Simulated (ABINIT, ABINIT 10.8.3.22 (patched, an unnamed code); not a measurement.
**A GW run on NaCl (Fm-3m) in ABINIT, with inputs changed**

Aim: change inputs of a GW run on NaCl (Fm-3m) and see what moves.

Program: ABINIT 10.8.3.22 (patched build). Level of theory: PBE and many-body steps on it, plane waves. Results are calculated unless marked as measured.

The database entry behind the starting cell differs from later determinations by our own check (an axis about 0.4 % short against later determinations), so it need not match the best structure at ambient conditions.

## (1) The starting structure

The structure is cubic, space group Fm-3m (No. 225). Conventional cell: a = 5.620 Å, b = 5.620 Å, c = 5.620 Å, α = 90.00°, β = 90.00°, γ = 90.00°. Nearest to Na lie 6 Cl at 2.81 Å. Cl has 6 Na at 2.81 Å nearest. Farther neighbours and most contacts between anions are not listed.

The cell and positions come from the Crystallography Open Database and are kept as given unless a step says otherwise.

## (2) Screening, 4×4×4 mesh, 37 bands, screening to 114.3 eV

This step: ABINIT 10.8.3.22 (patched build); RPA screening on PBE, plane waves, norm-conserving pseudopotentials.

The RPA dielectric matrix is built and inverted for each q.

run.abi

```
acell 3*1.0 Angstrom
rprim 
  0.000000000000 2.810000000000 2.810000000000
  2.810000000000 0.000000000000 2.810000000000
  2.810000000000 2.810000000000 0.000000000000
ntypat 2
znucl 11 17
natom 2
typat 1 2
xred 
  0.000000000000 0.000000000000 0.000000000000
  0.500000000000 0.500000000000 0.500000000000
pp_dirpath "pseudos"
pseudos "Na.upf, Cl.upf"
ecut 38
ngkpt 4 4 4
nshiftk 1
shiftk 0 0 0
kptopt 1
chksymbreak 0
istwfk *1
occopt 1
irdwfk 1
optdriver 3
nband 37
ecuteps 4.2
inclvkb 2
awtr 1
symchi 1
indata_prefix "in"
outdata_prefix "out"
tmpdata_prefix "tmp"
```

Command:

```bash
$ abinit run.abi > log
```

Output:

```text
.Version 10.8.3.22 of ABINIT. v10.8.2 released Aug 2026.

 Symmetries : space group Fm -3 m (#225); Bravais cF (face-center cubic)
[... echo of the input left out ...]
== DATASET  1 ==================================================================
-   mpi_nproc: 1, omp_nthreads: -1 (-1 if OMP is not activated)

--- !DatasetInfo
iteration_state: {dtset: 1, }
dimensions: {natom: 2, nkpt: 8, mband: 37, nsppol: 1, nspinor: 1, nspden: 1, mpw: 3383, }
cutoff_energies: {ecut:  38.0, pawecutdg:  -1.0, }
electrons: {nelect:   1.60000000E+01, charge:   0.00000000E+00, occopt:   1.00000000E+00, tsmear:   1.00000000E-02, }

 SCREENING: Calculation of the susceptibility and dielectric matrices

 Based on a program developped by R.W. Godby, V. Olevano, G. Onida, and L. Reining.
 Incorporated in ABINIT by V. Olevano, G.-M. Rignanese, and M. Torrent.
.Using double precision arithmetic ; gwpc =  8

[... cell and pseudopotentials left out ...]
--------------------------------------------------------------------------------

 ==== K-mesh for the wavefunctions ====
 Number of points in the irreducible wedge :     8
[... list of points left out ...]
 Together with 48 symmetry operations and time-reversal symmetry
 yields    64 points in the full Brillouin Zone.

 ==== Q-mesh for the screening function ====
 Number of points in the irreducible wedge :     8
[... list of points left out ...]
 Together with 48 symmetry operations and time-reversal symmetry
 yields    64 points in the full Brillouin Zone.

 setmesh: FFT mesh size selected  =    27x   27x   27
          total number of points  =        19683

 vcoul_init : cutoff-mode = AUXILIARY_FUNCTION
 q-points for optical limit:   1
     1)      0.000010    0.000020    0.000030

- screening: taking advantage of time-reversal symmetry
- Maximum band index for partially occupied states nbvw = 8
- Remaining bands to be divided among processors   nbcw = 29
- Number of bands treated by each node ~29

 Number of electrons calculated from density =   16.0000; Expected =   16.0000
 average of density, n =  0.053429
 r_s =    1.6471
 omega_plasma =   22.2968 [eV]

 calculating chi0 at frequencies [eV] :
  1    0.000000E+00    0.000000E+00
  2    0.000000E+00    2.229681E+01

--------------------------------------------------------------------------------
  q-point number  1        q = ( 0.000000, 0.000000, 0.000000) [r.l.u.]
--------------------------------------------------------------------------------
[... chi0 elements left out ...]
 For q-point:  0.000010 0.000020 0.000030
  dielectric constant =   2.3604
  dielectric constant without local fields =   2.7744

  Average fulfillment of the sum rule on Im[epsilon] for q-point    1 :     35.73  [%]
[... wings left out ...]
  q-point number  2        q = ( 0.250000, 0.000000, 0.000000) [r.l.u.]
--------------------------------------------------------------------------------
[... chi0 elements left out ...]
  Average fulfillment of the sum rule on Im[epsilon] for q-point    2 :     49.23  [%]

 [... 6 further q-points ...]
```

The job ended after 11 s (1 MPI rank of Intel Xeon Platinum 8375C at 2.90GHz (Ice Lake), shared host; peak memory 0.19 GiB).

This step gave:

| Item | Value |
| --- | --- |
| ε∞ with local fields, on this mesh, along the program's q direction | 2.360 |
| the same without local fields | 2.774 |
| plasma frequency | 22.30 eV |
| plane waves in the screening matrix | 113 |

Local fields lower ε∞ by 15 %. On a Γ-centred mesh this coarse the value itself is usually too large, while a short band sum pulls it down.

## (3) Base

The self-energy is evaluated for the states that the input lists, and the levels follow from it, in one-shot runs by the linearised quasiparticle equation.

This step: G0W0 on PBE, plane waves, norm-conserving pseudopotentials.

Edit run.abi of step 2 so:

```diff
@@ -23,8 +23,15 @@
 irdwfk 1
-optdriver 3
+optdriver 4
 nband 37
+gwcalctyp 0
+ecutsigx 38
+symsigma 1
+nkptgw 1
+kptgw 
+  0.0000000000 0.0000000000 0.0000000000
+bdgw 
+  6 12
 ecuteps 4.2
-inclvkb 2
-awtr 1
-symchi 1
+irdscr 1
+ppmodel 1
 indata_prefix "in"
```

Command:

```bash
$ abinit run.abi > log
```

Output:

```text
.Version 10.8.3.22 of ABINIT. v10.8.2 released Aug 2026.

 Symmetries : space group Fm -3 m (#225); Bravais cF (face-center cubic)
[... echo of the input left out ...]
== DATASET  1 ==================================================================
-   mpi_nproc: 1, omp_nthreads: -1 (-1 if OMP is not activated)

--- !DatasetInfo
iteration_state: {dtset: 1, }
dimensions: {natom: 2, nkpt: 8, mband: 37, nsppol: 1, nspinor: 1, nspden: 1, mpw: 3383, }
cutoff_energies: {ecut:  38.0, pawecutdg:  -1.0, }
electrons: {nelect:   1.60000000E+01, charge:   0.00000000E+00, occopt:   1.00000000E+00, tsmear:   1.00000000E-02, }

 SIGMA: Calculation of the GW corrections

 Based on a program developped by R.W. Godby, V. Olevano, G. Onida, and L. Reining.
 Incorporated in ABINIT by V. Olevano, G.-M. Rignanese, and M. Torrent.
.Using double precision arithmetic ; gwpc =  8

[... cell and pseudopotentials left out ...]
--------------------------------------------------------------------------------

 ==== K-mesh for the wavefunctions ====
 Number of points in the irreducible wedge :     8
[... list of points left out ...]
 Together with 48 symmetry operations and time-reversal symmetry
 yields    64 points in the full Brillouin Zone.

 ==== Q-mesh for screening function ====
 Number of points in the irreducible wedge :     8
[... list of points left out ...]
 Together with 48 symmetry operations and time-reversal symmetry
 yields    64 points in the full Brillouin Zone.

 vcoul_init : cutoff-mode = AUXILIARY_FUNCTION
 q-points for optical limit:   1
     1)      0.000010    0.000020    0.000030
 setmesh: FFT mesh size selected  =    45x   45x   45
          total number of points  =        91125

 Number of electrons calculated from density =   16.0000; Expected =   16.0000
 average of density, n =  0.053429
 r_s =    1.6471
 omega_plasma =   22.2968 [eV]

 === KS Band Gaps ===
  >>>> For spin  1
   Minimum direct gap =   5.1497 [eV], located at k-point      :   0.0000  0.0000  0.0000
   Fundamental gap    =   5.1497 [eV], Top of valence bands at :   0.0000  0.0000  0.0000
                                       Bottom of conduction at :   0.0000  0.0000  0.0000
 SIGMA fundamental parameters:
 PLASMON POLE MODEL  1
 number of plane-waves for SigmaX                 3383
 number of plane-waves for SigmaC and W            113
 number of plane-waves for wavefunctions          3383
 number of bands                                    37
 number of independent spin polarizations            1
 number of spinorial components                      1
 number of k-points in IBZ                           8
 number of q-points in IBZ                           8
 number of symmetry operations                      48
 number of k-points in BZ                           64
 number of q-points in BZ                           64
 number of frequencies for dSigma/dE                 9
 frequency step for dSigma/dE [eV]                0.25
 number of omega for Sigma on real axis              0
 max omega for Sigma on real axis  [eV]           0.00
 zcut for avoiding poles [eV]                     0.10

 EPSILON^-1 parameters (SCR file):
 dimension of the eps^-1 matrix on file            113
 dimension of the eps^-1 matrix used               113
 number of plane-waves for wavefunctions          3383
 number of bands                                    37
 number of q-points in IBZ                           8
 number of frequencies                               2
 number of real frequencies                          1
 number of imag frequencies                          1

 matrix elements of self-energy operator (all in [eV])

 Perturbative Calculation

--- !SelfEnergy_ee
iteration_state: {dtset: 1, }
kpoint     : [   0.000,    0.000,    0.000, ]
spin       : 1
KS_gap     :    5.150
QP_gap     :    7.917
Delta_QP_KS:    2.767
data: !SigmaeeData |
     Band     E0 <VxcDFT>   SigX SigC(E0)      Z dSigC/dE  Sig(E)    E-E0       E
        6  -0.539 -14.493 -18.927   2.387   0.816  -0.226 -16.163  -1.669  -2.208
        7  -0.539 -14.493 -18.927   2.387   0.816  -0.226 -16.163  -1.669  -2.208
        8  -0.539 -14.493 -18.927   2.387   0.816  -0.226 -16.163  -1.669  -2.208
        9   4.611  -8.178  -4.163  -2.748   0.867  -0.154  -7.080   1.098   5.709
       10  10.523  -8.376  -3.599  -2.834   0.860  -0.163  -6.706   1.671  12.194
       11  10.523  -8.376  -3.599  -2.834   0.860  -0.163  -6.706   1.671  12.194
       12  10.523  -8.376  -3.599  -2.834   0.860  -0.163  -6.706   1.671  12.194

== END DATASET(S) ==============================================================
================================================================================

 -outvars: echo values of variables after computation  --------
           etotal      0.0000000000E+00
            nband          37
             nkpt           8
          spgroup         225
 [... the other variables as echoed above ...]

 Calculation completed.
```

Elapsed: 3.9 s, on 1 MPI rank; peak memory 0.23 GiB.

Numbers from this step:

- G0W0 gap on the points computed: 7.917 eV
- starting gap on the mesh: 5.150 eV
- k of the valence top: 0, 0, 0
- k of the conduction bottom: 0, 0, 0
- Z at the valence top: 0.816
- Z at the conduction bottom: 0.867
- least direct G0W0 gap on the computed points: 7.917 eV

The gap on the mesh goes from 5.15 eV to 7.92 eV, a correction of +2.77 eV.

## (4) Broadening of the poles

Edit run.abi of step 3 so:

```diff
@@ -36,2 +36,3 @@
 ppmodel 1
+zcut 0.5 eV
 indata_prefix "in"
```

Command:

```bash
$ abinit run.abi > log
```

Output:

```text
.Version 10.8.3.22 of ABINIT. v10.8.2 released Aug 2026.

 Symmetries : space group Fm -3 m (#225); Bravais cF (face-center cubic)
[... echo of the input left out ...]
== DATASET  1 ==================================================================
-   mpi_nproc: 1, omp_nthreads: -1 (-1 if OMP is not activated)

--- !DatasetInfo
iteration_state: {dtset: 1, }
dimensions: {natom: 2, nkpt: 8, mband: 37, nsppol: 1, nspinor: 1, nspden: 1, mpw: 3383, }
cutoff_energies: {ecut:  38.0, pawecutdg:  -1.0, }
electrons: {nelect:   1.60000000E+01, charge:   0.00000000E+00, occopt:   1.00000000E+00, tsmear:   1.00000000E-02, }

 SIGMA: Calculation of the GW corrections

 Based on a program developped by R.W. Godby, V. Olevano, G. Onida, and L. Reining.
 Incorporated in ABINIT by V. Olevano, G.-M. Rignanese, and M. Torrent.
.Using double precision arithmetic ; gwpc =  8

[... cell and pseudopotentials left out ...]
--------------------------------------------------------------------------------

 ==== K-mesh for the wavefunctions ====
 Number of points in the irreducible wedge :     8
[... list of points left out ...]
 Together with 48 symmetry operations and time-reversal symmetry
 yields    64 points in the full Brillouin Zone.

 ==== Q-mesh for screening function ====
 Number of points in the irreducible wedge :     8
[... list of points left out ...]
 Together with 48 symmetry operations and time-reversal symmetry
 yields    64 points in the full Brillouin Zone.

 vcoul_init : cutoff-mode = AUXILIARY_FUNCTION
 q-points for optical limit:   1
     1)      0.000010    0.000020    0.000030
 setmesh: FFT mesh size selected  =    45x   45x   45
          total number of points  =        91125

 Number of electrons calculated from density =   16.0000; Expected =   16.0000
[...]
number of q-points in BZ                           64
 number of frequencies for dSigma/dE                 9
 frequency step for dSigma/dE [eV]                0.25
 number of omega for Sigma on real axis              0
 max omega for Sigma on real axis  [eV]           0.00
 zcut for avoiding poles [eV]                     0.50

 EPSILON^-1 parameters (SCR file):
 dimension of the eps^-1 matrix on file            113
 dimension of the eps^-1 matrix used               113
 number of plane-waves for wavefunctions          3383
 number of bands                                    37
 number of q-points in IBZ                           8
 number of frequencies                               2
 number of real frequencies                          1
 number of imag frequencies                          1

 matrix elements of self-energy operator (all in [eV])

 Perturbative Calculation

--- !SelfEnergy_ee
iteration_state: {dtset: 1, }
kpoint     : [   0.000,    0.000,    0.000, ]
spin       : 1
KS_gap     :    5.150
QP_gap     :    7.917
Delta_QP_KS:    2.767
data: !SigmaeeData |
     Band     E0 <VxcDFT>   SigX SigC(E0)      Z dSigC/dE  Sig(E)    E-E0       E
        6  -0.539 -14.493 -18.927   2.387   0.816  -0.226 -16.162  -1.669  -2.208
        7  -0.539 -14.493 -18.927   2.387   0.816  -0.226 -16.162  -1.669  -2.208
        8  -0.539 -14.493 -18.927   2.387   0.816  -0.226 -16.162  -1.669  -2.208
        9   4.611  -8.178  -4.163  -2.748   0.867  -0.154  -7.080   1.098   5.709
       10  10.523  -8.376  -3.599  -2.833   0.860  -0.162  -6.704   1.672  12.196
       11  10.523  -8.376  -3.599  -2.833   0.860  -0.162  -6.704   1.672  12.196
       12  10.523  -8.376  -3.599  -2.833   0.860  -0.162  -6.704   1.672  12.196

== END DATASET(S) ==============================================================
================================================================================

 -outvars: echo values of variables after computation  --------
           etotal      0.0000000000E+00
            nband          37
             nkpt           8
          spgroup         225
 [... the other variables as echoed above ...]

 Calculation completed.
```

Run time: 4 s. Hardware: 1 MPI rank; peak memory 0.23 GiB.

This step gave:

```yaml
g0w0_gap_on_the_points_computed: 7.917 eV
starting_gap_on_the_mesh: 5.150 eV
k_of_the_valence_top: 0, 0, 0
k_of_the_conduction_bottom: 0, 0, 0
z_at_the_valence_top: 0.816
z_at_the_conduction_bottom: 0.867
least_direct_g0w0_gap_on_the_computed_points: 7.917 eV
```

Against G0W0 in ABINIT (4×4×4 mesh, 37 bands, screening to 114.3 eV, Godby-Needs plasmon pole), the gap moves by +0.000 eV.

## (5) Another k mesh than the file's

Edit run.abi of step 4 so:

```diff
@@ -15,3 +15,3 @@
 ecut 38
-ngkpt 4 4 4
+ngkpt 5 5 5
 nshiftk 1
@@ -36,3 +36,2 @@
 ppmodel 1
-zcut 0.5 eV
 indata_prefix "in"
```

Command:

```bash
$ abinit run.abi > log
```

Output:

```text
.Version 10.8.3.22 of ABINIT. v10.8.2 released Aug 2026.

 Symmetries : space group Fm -3 m (#225); Bravais cF (face-center cubic)
================================================================================
 Values of the parameters that define the memory need of the present run
     intxc =       0    ionmov =       0      iscf =       7    lmnmax =       6
     lnmax =       6     mgfft =      45  mpssoang =       3    mqgrid =    3001
     natom =       2  nloc_mem =       1    nspden =       1   nspinor =       1
    nsppol =       1      nsym =      48    n1xccc =    2501    ntypat =       2
    occopt =       1   xclevel =       2
-    mband =          37        mffmem =           1         mkmem =          10
       mpw =        3383          nfft =       91125          nkpt =          10
================================================================================
  Rough estimation (10% accuracy) of disk space for files :
================================================================================

--------------------------------------------------------------------------------
------------- Echo of variables that govern the present computation ------------
--------------------------------------------------------------------------------
 -outvars: echo values of preprocessed input variables --------
            acell      1.8897261259E+00  1.8897261259E+00  1.8897261259E+00 Bohr

             bdgw           6      12
      chksymbreak           0
             ecut      3.80000000E+01 Hartree
          ecuteps      4.20000000E+00 Hartree
         ecutsigx      3.80000000E+01 Hartree
          ecutwfn      3.80000000E+01 Hartree
-          fftalg         112
           irdscr           1
           irdwfk           1

              ixc     -101130
[...]
SIGMA: Calculation of the GW corrections

 Based on a program developped by R.W. Godby, V. Olevano, G. Onida, and L. Reining.
 Incorporated in ABINIT by V. Olevano, G.-M. Rignanese, and M. Torrent.
.Using double precision arithmetic ; gwpc =  8

 Real(R)+Recip(G) space primitive vectors, cartesian coordinates (Bohr,Bohr^-1):
 R(1)=  0.0000000  5.3101304  5.3101304  G(1)= -0.0941596  0.0941596  0.0941596
 R(2)=  5.3101304  0.0000000  5.3101304  G(2)=  0.0941596 -0.0941596  0.0941596
 R(3)=  5.3101304  5.3101304  0.0000000  G(3)=  0.0941596  0.0941596 -0.0941596
 Unit cell volume ucvol=  2.9946465E+02 bohr^3
 Angles (23,13,12)=  6.00000000E+01  6.00000000E+01  6.00000000E+01 degrees

--- Pseudopotential description ------------------------------------------------
- Na Generated using ONCVPSP code by D. R. Hamann
- 11.00000   9.00000  171031                  znucl, zion, pspdat
12 -101130 1 -1 1992                          pspcod,pspxc,lmax,lloc,mmax
     nproj     2     2     0
  pspatm : epsatm=    9.36084378
         --- l  ekb(1:nproj) -->
[...]
pspatm: atomic psp has been read  and splines computed

- Cl Generated using ONCVPSP code by D. R. Hamann
- 17.00000   7.00000  171031                  znucl, zion, pspdat
12 -101130 2 -1 1028                          pspcod,pspxc,lmax,lloc,mmax
     nproj     2     2     2
  pspatm : epsatm=    9.12776517
         --- l  ekb(1:nproj) -->
[...]
1    3.821713    1.107519
             2   -2.938609   -0.805455
 pspatm: atomic psp has been read  and splines computed

   2.95817743E+02                                ecore*ucvol(ha*bohr**3)
--------------------------------------------------------------------------------

--- !ERROR
message: |
    Cannot continue, basic dimensions/parameters reported in the header do not agree with input file.
    Check consistency between the content of the WFK external file and the input file.

--- from the log ---
Cannot continue, basic dimensions/parameters reported in the header do not agree with input file.
    Check consistency between the content of the WFK external file and the input file.
```

Wall time 1.2 s (1 MPI rank); peak memory 0.05 GiB.

The run stopped with an error after 1.2 s.

The program's words: Cannot continue, basic dimensions/parameters reported in the header do not agree with input file. Check consistency between the content of the WFK external file and the input file.

The fault put into this input: another k mesh than the file's.

## (6) Side by side

Times are wall times on 1 MPI rank of Intel Xeon Platinum 8375C at 2.90GHz (Ice Lake), shared host, good to a factor of about two. A run's time includes the screening step that it read.

| run | mesh | bands | screening cutoff (eV) | DFT gap (eV) | gap on the mesh (eV) | direct (eV) | ε∞ used | time |
| --- | --- | --- | --- | --- | --- | --- | --- | --- |
| base | 4×4×4 | 37 | 114.3 | 5.150 | 7.917 | 7.917 | 2.36 | 15 s |
| broadening of the poles | 4×4×4 | 37 | 114.3 | 5.150 | 7.917 | 7.917 | 2.36 | 15 s |

## (7) Results

```json
{
  "base": "7.917 eV",
  "broadening of the poles": "7.917 eV",
  "known limits": "not at the basis limit; coarse k mesh"
}
```

In words: Broadening of the poles: no change against base (keys changed: zcut). Bands and cutoff are finite, so the gap is not at the basis limit. The miss can reach some tenths of an eV and take either sign; the mesh is an error of its own. In the G0W0 runs levels were corrected at 1 k point alone, so a gap called «on the mesh» is the least over those, and an edge elsewhere would be missed. The 4×4×4 mesh is coarse for this cell, which bears on the long-range parts of exchange and screening.

[Paths, hosts, dates, memory and timing lines, banners, echoed tables and standing remarks are left out of the program output.]

[Logs are printed without paths, hosts, clocks, repeated set-up lines and the standing remarks that a program may print on its own settings, such as how far it seeks lower states.]

[Runs of the session that timed out or met a known fault of the program may be left out.]

[Hosts, paths, dates, database ids (printed as entryN), source tags and the programs' standing remarks are cut or masked in the printed files.]

[G0W0 gaps are taken among the corrected bands and points alone; a level outside them can change the order at an edge.]

[Where the unnamed code stands beside ABINIT at settings called matched, ABINIT's density can come from a denser mesh and the files from another edition; pairs whose starting gaps differed by over 0.03 eV were left out, so agreement reads better than it is.]
